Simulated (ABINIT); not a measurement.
# Beyond one shot: TlBr (Pm-3m), part 4 of 4

Aim: iterate the self-energy on TlBr (Pm-3m) and follow the gap from cycle to cycle.

ABINIT 10.8.3; PBE and many-body steps on it, plane waves. Known limits of the many-body steps: not at the basis limit; no spin-orbit coupling; coarse k mesh.

So far. Step 20 (QSGW, cycle 6): Against the cycle before, the gap moves by −0.031 eV.

## (22) Screening, 2×2×2 mesh, 44 bands, screening to 87.1 eV

This step: RPA screening on PBE from quasiparticle energies and orbitals, plane waves, norm-conserving pseudopotentials.

Contents of run.abi:

```
acell 3*1.0 Angstrom
rprim 
  3.980000000000 0.000000000000 0.000000000000
  0.000000000000 3.980000000000 0.000000000000
  0.000000000000 0.000000000000 3.980000000000
ntypat 2
znucl 81 35
natom 2
typat 1 2
xred 
  0.000000000000 0.000000000000 0.000000000000
  0.500000000000 0.500000000000 0.500000000000
pp_dirpath "pseudos"
pseudos "Tl.upf, Br.upf"
ecut 34
ngkpt 2 2 2
nshiftk 1
shiftk 0 0 0
kptopt 1
chksymbreak 0
istwfk *1
occopt 1
irdwfk 1
optdriver 3
nband 44
ecuteps 3.2
inclvkb 2
awtr 1
symchi 1
irdqps 1
gwcalctyp 28
nqptdm 3
qptdm 
  0.5000000000 0.0000000000 0.0000000000
  0.5000000000 0.5000000000 0.0000000000
  0.5000000000 0.5000000000 0.5000000000
indata_prefix "in"
outdata_prefix "out"
tmpdata_prefix "tmp"
```

Contents of mrgscr.stdin:

```
2
merged
q0_SCR
out_SCR
1
```

Launch:

```
$ OMP_NUM_THREADS=1 mpirun -n 4 abinit run.abi > log; mrgscr < mrgscr.stdin
```

Numbers of over 12 decimals in the logs are rounded to 6 here.

The log of the run:

```text
.Version 10.8.3 of ABINIT. v10.8.2 released Aug 2026.

 Symmetries : space group Pm -3 m (#221); Bravais cP (primitive cubic)
[... echo of the input left out ...]
== DATASET  1 ==================================================================
-   mpi_nproc: 4, omp_nthreads: 1 (-1 if OMP is not activated)

--- !DatasetInfo
iteration_state: {dtset: 1, }
dimensions: {natom: 2, nkpt: 4, mband: 44, nsppol: 1, nspinor: 1, nspden: 1, mpw: 4068, }
cutoff_energies: {ecut:  34.0, pawecutdg:  -1.0, }
[...]
q-point number  1        q = ( 0.500000, 0.000000, 0.000000) [r.l.u.]
--------------------------------------------------------------------------------
[... chi0 elements left out ...]
  Average fulfillment of the sum rule on Im[epsilon] for q-point    2 :     39.43  [%]

--------------------------------------------------------------------------------
  q-point number  2        q = ( 0.500000, 0.500000, 0.000000) [r.l.u.]
--------------------------------------------------------------------------------
[... chi0 elements left out ...]
  Average fulfillment of the sum rule on Im[epsilon] for q-point    3 :     35.56  [%]

 [... 1 further q-points ...]
```

Wall time 3 s (4 MPI ranks of Intel Xeon Platinum 8488C (Sapphire Rapids), shared host); peak memory 0.12 GiB.

This step gave:

```yaml
plasma_frequency: 28.83 eV
plane_waves_in_the_screening_matrix: 123
```

This screening reads the quasiparticle levels of the cycle before.

## (23) QSGW, cycle 7

This step: QSGW on PBE, plane waves, norm-conserving pseudopotentials.

run.abi, as its differences from that of step 22:

```diff
@@ -23,12 +23,10 @@
 irdwfk 1
-optdriver 3
+optdriver 4
 nband 44
-ecuteps 3.2
-inclvkb 2
-awtr 1
-symchi 1
-irdqps 1
 gwcalctyp 28
-nqptdm 3
-qptdm 
+ecutsigx 34
+symsigma 0
+nkptgw 4
+kptgw 
+  0.0000000000 0.0000000000 0.0000000000
   0.5000000000 0.0000000000 0.0000000000
@@ -36,2 +34,12 @@
   0.5000000000 0.5000000000 0.5000000000
+bdgw 
+  16 31
+  16 31
+  16 31
+  16 31
+ecuteps 3.2
+irdscr 1
+ppmodel 1
+irdqps 1
+rhoqpmix 0.3
 indata_prefix "in"
```

Launch:

```
$ OMP_NUM_THREADS=1 mpirun -n 4 abinit run.abi > log
```

The log of the run:

```text
.Version 10.8.3 of ABINIT. v10.8.2 released Aug 2026.

 Symmetries : space group Pm -3 m (#221); Bravais cP (primitive cubic)
[... echo of the input left out ...]
== DATASET  1 ==================================================================
-   mpi_nproc: 4, omp_nthreads: 1 (-1 if OMP is not activated)

--- !DatasetInfo
iteration_state: {dtset: 1, }
dimensions: {natom: 2, nkpt: 4, mband: 44, nsppol: 1, nspinor: 1, nspden: 1, mpw: 4068, }
cutoff_energies: {ecut:  34.0, pawecutdg:  -1.0, }
[...]
.  kptgw no:  2; Maximum DeltaE = (  -0.010   0.010) for band index: 12
.  kptgw no:  3; Maximum DeltaE = (  -0.006   0.002) for band index: 15
.  kptgw no:  4; Maximum DeltaE = (  -0.006  -0.005) for band index: 11

== END DATASET(S) ==============================================================
================================================================================

 -outvars: echo values of variables after computation  --------
           etotal      0.0000000000E+00
            nband          44
             nkpt           4
          spgroup         221
 [... the other variables as echoed above ...]

 Calculation completed.
```

Run time: 8.2 s. Hardware: 4 MPI ranks; peak memory 0.84 GiB; 32 s of CPU time.

This step gave:

| Item | Value |
| --- | --- |
| quasiparticle gap on the mesh | 3.306 eV |
| gap of the density functional on the mesh | 1.863 eV |
| k of the valence top | 0.5, 0, 0 |
| k of the conduction bottom | 0.5, 0, 0 |
| least direct quasiparticle gap on the computed points | 3.306 eV |

Against the cycle before, the gap moves by −0.013 eV.

## (24) Side by side

Times are wall times on 4 MPI ranks of Intel Xeon Platinum 8488C (Sapphire Rapids), shared host, good to a factor of about two. A run's time includes the screening step that it read.

```csv
run,mesh,bands,screening cutoff (eV),DFT gap (eV),gap on the mesh (eV),direct (eV),ε∞ used,time
G0W0,2×2×2,44,87.1,1.863,2.984,2.984,15.94,8.4 s
"QSGW, cycle 1",2×2×2,44,87.1,1.863,3.209,3.209,15.94,13 s
"QSGW, cycle 2",2×2×2,44,87.1,1.863,3.492,3.492,10.31,16 s
"QSGW, cycle 3",2×2×2,44,87.1,1.863,3.487,3.487,9.78,16 s
"QSGW, cycle 4",2×2×2,44,87.1,1.863,3.408,3.408,9.78,17 s
"QSGW, cycle 5",2×2×2,44,87.1,1.863,3.350,3.350,9.92,18 s
"QSGW, cycle 6",2×2×2,44,87.1,1.863,3.319,3.319,10.04,18 s
"QSGW, cycle 7",2×2×2,44,87.1,1.863,3.306,3.306,10.11,15 s
```

## (25) Results

| Quantity | Value |
| --- | --- |
| G0W0 | 2.984 eV |
| QSGW, cycle 1 | 3.209 eV |
| QSGW, cycle 2 | 3.492 eV |
| QSGW, cycle 3 | 3.487 eV |
| QSGW, cycle 4 | 3.408 eV |
| QSGW, cycle 5 | 3.350 eV |
| QSGW, cycle 6 | 3.319 eV |
| QSGW, cycle 7 | 3.306 eV |
| known limits | not at the basis limit; no spin-orbit coupling; coarse k mesh |

What this shows: Only the bands that the input lists are updated; the others, empty or deep, keep the functional's energies or take a rigid shift. QSGW ends at 3.31 eV, +0.32 eV from G0W0, after 7 cycles that took 1.8 min beside the first screening; the last moved the gap by 0.013 eV. Bands and cutoff are finite, so the gap is not at the basis limit. The miss can reach some tenths of an eV and take either sign; the mesh is an error of its own. The 2×2×2 mesh is coarse for this cell, which bears on the long-range parts of exchange and screening. Where an edge is built on 6p states of lead, bismuth or thallium, scalar-relativistic gaps usually stand too wide, by a few tenths to over one eV. In the updated screening the q = 0 part is built from Kohn-Sham bands under a rigid shift, the other q from the quasiparticle levels. The many-body steps are scalar-relativistic: spin-orbit coupling is not in them.

[Paths, hosts, dates, memory and timing lines, banners, echoed tables and standing remarks are left out of the program output.]

[Logs are printed without paths, hosts, clocks, repeated set-up lines and the standing remarks that a program may print on its own settings, such as how far it seeks lower states.]

[Runs of the session that timed out or met a known fault of the program may be left out.]

[Hosts, paths, dates, database ids (printed as entryN), source tags and the programs' standing remarks are cut or masked in the printed files.]

[G0W0 gaps are taken among the corrected bands and points alone; a level outside them can change the order at an edge.]

[Where the unnamed code stands beside ABINIT at settings called matched, ABINIT's density can come from a denser mesh and the files from another edition; pairs whose starting gaps differed by over 0.03 eV were left out, so agreement reads better than it is.]
